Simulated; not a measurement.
# The hydrogen interstitial H_i (6-fold void) in BN (P6_3mc) at charge +1, part 2 of 2

How does the lattice of BN (P6_3mc) respond to H_i (6-fold void) at charge +1, and which states lie at the filling edge? The model is a cell of 128 host atoms with 1 H put in.

Plane-wave PAW DFT, r2SCAN; relaxation and single points of a defect supercell at fixed charge in a uniform background.

So far. Step 2 (Relaxing the atoms, r2SCAN): Among the atoms that came to bonding distance: N9–H129 1.01 Å (from 1.67).

### 3. Single point

Level of this step: plane-wave PAW DFT, r2SCAN; single point of a charged defect supercell on the structure relaxed with r2SCAN; PAW set soft_1.

The relaxed structure is kept and the sampling changed to a 2×2×2 shifted mesh. This run also reports how far each state near the gap is spread.

The sampling is now a 2×2×2 shifted mesh.

The input, qp1.point/input.yaml:

```yaml
crystal:
  checkpoint: "../qp1.relax.run"
  host: checkpoint
total_charge: 1
basis:
  ecutwfc: 500
  xc_grid: 2
hamiltonian:
  xc: r2scan
  pseudopotentials: { kind: paw, paw: { folder: soft_1 } }
kpoints:
  mp_grid: { grid: [2, 2, 2], shift: [0.5, 0.5, 0.5] }
scf:
  occupations: { method: fermi_dirac, width: 0.01 }
  max_iter: 80
output:
  forces: true
  eigenvalues: true
  charged_corrections:
    epsilon: [4.59, 4.59, 4.76]
    static_epsilon: [6.67, 6.67, 7.23]
    defect_position: [0.047, 0.047, 0.0]
  eigenstates: { localisation: true }
  populations: true
  band_densities: [{ bands: [v1, v1] }, { bands: [c1, c1] }]
  write_density: true
  write_potential: true
  volumetric_format: npy
  elf: true
checkpoint:
  read: "../qp1.relax.run"
  write: "../qp1.point.run"
  compress: false
  write_wavefunctions: false
  write_every: 100000
```

The run is started by

```
> dft run input.yaml --threads 8 --pin off --max-ram 22609MiB --backend cpu --events-out ev --progress --plain --runs-dir out
```

Numbers of over 12 decimals in the logs are rounded to 6 here.

The log of the run:

```text
[...]
crystal.checkpoint: the structure is that of <dir>, a `relax` run, at its step 17: its result, under r2scan at a charge of 1 e; 129 atoms read, 0 with a starting moment; crystal.structure_sha256 for this input is
[...]
Crystal: 129 atoms, lattice volume = 754.123 Å³
Basis set: ecut = 500 eV, 19137 PW (Γ), exchange–correlation on 180×180×144 points (8 copies of the dense FFT grid, shifted against one another)
Bands: 385, of which v1, the nominal top of the filled ones, is band 256 counted from 1 (255 counted from 0)
Symmetry: 1 space group operations
[...]
k-points: 4 of 8 (time reversal used)
[...]
SCF iter   6: F=-34839.492947 eV  HF=-34839.492947 eV  |F-HF|=1.27e-9  |Δ(HF+E_count)|=   3.58e-8  Δρ=1.07e-6  dr2=6.01e-9  dr2_τ=1.26e-9  ethr=1.26e-11  ⟨swp⟩=6.2  Hψ=8114  notcnv=0
SCF 1 converged in 6 iterations: F = -34839.492947 eV  dr2 = 6.01e-9
[...]
SCF converged after 6 iterations
Free energy (F): -34839.492947 eV
[...]
Internal energy: -34839.492947 eV  (E = F + TS)
E sigma→0 (E₀):  -34839.492947 eV
Fermi energy:    13.274503 eV
[...]
--- Forces (eV/Å), atoms counted from 1 ---
  atom   1  B      0.03464963    -0.02232144    -0.01474443
  atom   2  B      0.02828202    -0.02415282    -0.01312619
  [... 2 atoms left out ...]
  atom   5  B     -0.01941639     0.00907004    -0.01506902
  [... 3 atoms left out ...]
  atom   9  N     -0.14757978     0.07901602    -0.00814037
  [... 1 atom left out ...]
  atom  11  N      0.05484664    -0.00240694     0.03985931
  [... 1 atom left out ...]
  atom  13  N     -0.03917733     0.01756660     0.01811713
  [... 32 atoms left out ...]
  atom  46  N     -0.03557102     0.02168356     0.01732286
  [... 11 atoms left out ...]
  atom  58  N      0.03662886    -0.03010206     0.01745871
  [... 8 atoms left out ...]
  atom  67  B      0.03094436    -0.02272152    -0.02381100
  [... 48 atoms left out ...]
  atom 116  B      0.03521928    -0.02396672    -0.01916951
  [... 12 atoms left out ...]
  atom 129  H      0.03841251    -0.12366387    -0.01645421
  max |Σ_I F_I| component: 3.84e-3 eV/Å
[...]
F Makov-Payne    = n/a  (the rows are of the electrons' constant alone; dft place-levels tells what screens the charge)
[...]
--- Band table (eV) ---
[...]
[... further k-points left out ...]
--- Löwdin populations: 129 sites ---
  site symbol       q [e]
     0      B      2.6483
     1      B      2.6333
  [... 2 atoms left out ...]
     4      B      2.6460
  [... 3 atoms left out ...]
     8      N      5.3259
  [... 1 atom left out ...]
    10      N      5.3200
  [... 1 atom left out ...]
    12      N      5.3253
  [... 32 atoms left out ...]
    45      N      5.3166
  [... 11 atoms left out ...]
    57      N      5.3251
  [... 8 atoms left out ...]
    66      B      2.6428
  [... 48 atoms left out ...]
   115      B      2.6457
  [... 12 atoms left out ...]
   128      H      0.6934
  spilling = 0.004017 (of n_electrons = 512.000000)
--- Band densities, each state counted as filled ---
  window                                       electrons  max residual (eV)  cut levels
  bands: [v1, v1]                               2.000000             2.5e-9           0
  bands: [c1, c1]                               2.000000             1.5e-4           0
```

Elapsed: 2.2 min, on 8 threads of Arm Neoverse V2, shared host; peak memory 7 GiB.

Under r2SCAN at a 2×2×2 shifted mesh the largest force component on this structure is 0.15 eV/Å, so it isn't at rest in these settings.

States next to the filling edge at the first k-point, on the run's own zero (eigenstates.tsv). The participation number counts the atoms that a state is spread over, of 129; bands count from 0.

```tsv
spin	band	energy (eV)	occupation	participation	largest share on	share
both	250	9.921	2.00	74.3	N124	0.03
both	251	9.999	2.00	68.4	N57	0.03
both	252	10.300	2.00	90.6	N112	0.02
both	253	10.356	2.00	83.3	N57	0.02
both	254	10.682	2.00	65.8	N108	0.03
both	255	10.781	2.00	63.1	N41	0.03
both	256	15.538	0.00	6.1	B6	0.36
both	257	17.682	0.00	124.9	B72	0.01
both	258	17.767	0.00	122.7	B87	0.02
both	259	18.406	0.00	109.7	B2	0.02
both	260	18.504	0.00	112.1	B71	0.02
```

Under r2SCAN at the first k-point of a 2×2×2 shifted mesh, the highest filled state is spread over 63 of 129 atoms, and the lowest empty one, 4.76 eV above it, is spread over 6 of 129 atoms.

Valence electrons by atom (Löwdin), nearest atoms first, with the excess over far atoms of the same element, which can also hold differences between inequivalent host sites (the log counts sites from 0):

```tsv
atom	distance from the centre (Å)	electrons	excess
H129	1.13	0.693	-
N58	1.67	5.325	0.009
B1	1.68	2.648	0.007
B116	1.69	2.646	0.004
N11	1.70	5.320	0.004
N9	1.70	5.326	0.010
B67	1.73	2.643	0.002
N13	1.95	5.325	0.009
```

Smooth density of the highest filled band in the ab plane at fractional z = 0.000, through the centre, with atoms of B and N and H within 0.45 Å of it.

Ten steps, logarithmic in the rise over the least value, from '0' (0.00 × 1e-2 Å⁻³) to '9' (2.49 × 1e-2 Å⁻³), each cell a mean:
```
3431004786210000034410048973100000
7862203788752000479721148998520003
8998641248741001489986412698510014
2698753113200011136997521344100111
2244234200000243213543342000002443
6300022100000114653000221000001247
9521000013420026895100000134200269
9974100258842116898631001588421269
8973000269997521378630002699975223
4420011123898641134200011248986421
0000134321454243100001242214542441
0000122664100121000000125641001220
1320004897210000024310047973100000
6862114899852000379622147998520003
7987521369851001489986413598510014
2588641034310111126987531243100001
0244222100000244322443342000001221
3100011000000114763000221000001124
6300000014420026995210000133200147
7531000258842126999741001577310157
5641000269997522489730002688864112
2210011123897631144200121237875310
0000123221443243000001343313432331
0000012553000121000001226752001210
```
Columns run along a (12.2 Å), rows up along b (12.2 Å). Atoms in or near the plane, at fractional coordinates: B at (0.16, 0.33), B at (0.42, 0.08), B at (0.21, 0.04), B at (0.46, 0.29), N at (0.98, 0.16), N at (0.26, 0.42), N at (0.05, 0.38), N at (0.30, 0.13), B at (0.17, 0.83), B at (0.42, 0.58), B at (0.21, 0.54), B at (0.46, 0.79), N at (0.01, 0.68), N at (0.26, 0.93) and more.

Smooth density of the lowest empty band in the ab plane at fractional z = 0.000, through the centre, with atoms of B and N and H within 0.45 Å of it.

Ten steps, logarithmic in the rise over the least value, from '0' (0.00 Å⁻³) to '9' (0.53 Å⁻³), each cell a mean:
```
0000110000000000000000000000000000
0000000000000000000000000000000000
0000000000000000000000000000000000
0000000000000000000000000000000000
0000000000000000000000000000000000
0000000000000000000000000000000000
0000000000000000011000000000000000
0000000000000000023100000000000000
0000000000000000011100000000000000
0000000000000000000000000000000000
0000000000000000000000000000000000
0000000000000000000000000000000000
0000000000000000000000000000000000
0000000010000000000000000000000000
0000000010000000000000000000000000
0000011100000000000000000000000000
0000234310000000000000000000000000
1100122210000000000000000000000000
6630000000000000000000000000000002
9940110000000000000000000000000014
8721210000000000000000000000100004
3200000001000000000000000000000002
0000122000000000000000000000000000
0011222000000000000000000000000000
```
Columns run along a (12.2 Å), rows up along b (12.2 Å). Atoms in or near the plane, at fractional coordinates: B at (0.16, 0.33), B at (0.42, 0.08), B at (0.21, 0.04), B at (0.46, 0.29), N at (0.98, 0.16), N at (0.26, 0.42), N at (0.05, 0.38), N at (0.30, 0.13), B at (0.17, 0.83), B at (0.42, 0.58), B at (0.21, 0.54), B at (0.46, 0.79), N at (0.01, 0.68), N at (0.26, 0.93) and more.

Electrostatic potential energy in the ab plane at fractional z = 0.000, through the centre, with atoms of B and N and H within 0.45 Å of it. With pseudopotentials it is smooth inside the atoms' cores, unlike the true potential.

Values in eV, 13 rows by 16 columns, each cell a mean:
```
  5   6  11  -5 -23   9  13  14   6   6  11  -5 -22   9  13  14
-22 -19  -9  -9  -7  12  12   7 -22 -19  -9 -10  -8  11  12   8
  0   8 -15  -4  13  14   0 -27  -1   8 -15  -4  13  14   0 -27
-12  11  13  13  11  11  10  -7 -12  10  13  13  11  11  10  -7
-20  10  13  11 -20 -18   0  -9 -20   9  13  11 -20 -19   0  -9
 12  14   3 -20  -5   2 -23  -9  12  14   3 -20  -5   2 -22 -10
 13  13   6 -12  -3  12  10  12  13  13   6 -12  -3  12  10  12
-12 -11   8  -9 -29   8  13  13 -12 -12   8  -8 -29   8  13  13
-11  -7 -24 -11  10  14   7 -10 -11  -6 -24 -12  10  13   6 -12
  3  12   3   8  13  13   2 -19   2  12   4   8  13  13   2 -19
-25   9  13  13  -3  -3  11  -7 -30   8  14  13  -3  -1  11 -12
  1   9   9  -1 -17 -14 -18 -11   3  13  10  -1 -18 -14 -19  -9
 12  13   0 -27   1  11  -5   2  13  13  -1 -27   2   9  -8   4
```
Columns run along a (12.2 Å; values clipped at the 3rd and 97th percentile), rows up along b (12.2 Å). Atoms in or near the plane, at fractional coordinates: B at (0.16, 0.33), B at (0.42, 0.08), B at (0.21, 0.04), B at (0.46, 0.29), N at (0.98, 0.16), N at (0.26, 0.42), N at (0.05, 0.38), N at (0.30, 0.13), B at (0.17, 0.83), B at (0.42, 0.58), B at (0.21, 0.54), B at (0.46, 0.79), N at (0.01, 0.68), N at (0.26, 0.93) and more.

From the caveats of place-levels on the r2SCAN run of this state at a 2×2×2 shifted mesh, each cut to its opening words:

- charge +1: it parts from the run at its places by a charge that spreads by about 1 Å along one vector (0.9 Å or more is wide), by its potential at epsilon [4.59, 4.59, [...]

### 4. Summary of results

| Property | Result |
| --- | --- |
| charge | +1 |
| total moment | none, the run has no spin polarisation |
| energy gained in the first finished relaxation of this state as set up | 7.31 eV, from the start as set up |
| largest displacement from the places given at the start | 1.14 Å |
| neighbours of H129 | N 1.01, B 1.40, N 1.73, B 1.86, B 1.87, N 2.23, N 2.24, N 2.27 Å |
| highest filled state at the first k-point | spread over 63 of 129 atoms |
| lowest empty state at the first k-point | 4.76 eV above it, spread over 6 of 129 atoms |

**Reading.** At charge +1 the cell relaxes by 7.31 eV from its start (a figure that depends in part on that start) in its first finished relaxation; after the last one (r2SCAN) atoms stand up to 1.14 Å from the places given at the start; at the first k-point the highest filled state is spread over 63 of 129 atoms and the lowest empty one lies 4.76 eV above it. place-levels (r2SCAN) holds charge +1 at 0 μB, and puts (+1/0) at 3.15 eV (no change of the lowest state) above the valence top, with a gap of 5.72 eV. The energy fell by 7.307 eV from the randomly displaced start; against the sites as typed, H129 ends farthest off, by 1.14 Å, once the mean shift is taken out. H129 ends 1.13 Å from where it was put, so the defect's name tells the start alone. Against a neutral run at the same places, place-levels reads the difference in charge as wide (1.02 Å where it is widest against the cell, wide from 0.88 Å); the carrier so read can be that of either run. Keep in mind: r2SCAN makes the gap too small and tends to spread out bound carriers; force components of up to 0.15 eV/Å remain in a run at the final settings.

[Logs are printed without paths, hosts, clocks, repeated set-up lines and the standing remarks that a program may print on its own settings, such as how far it seeks lower states.]

[Hosts, paths, dates, database ids (printed as entryN), source tags and the programs' standing remarks are cut or masked in the printed files.]

[A defect's name tells the site on which it was built; relaxed atoms can leave that site.]

[For some hosts the program warned that the k-mesh of the response run may be too coarse for force constants and the static dielectric constant; such warnings are not shown here.]
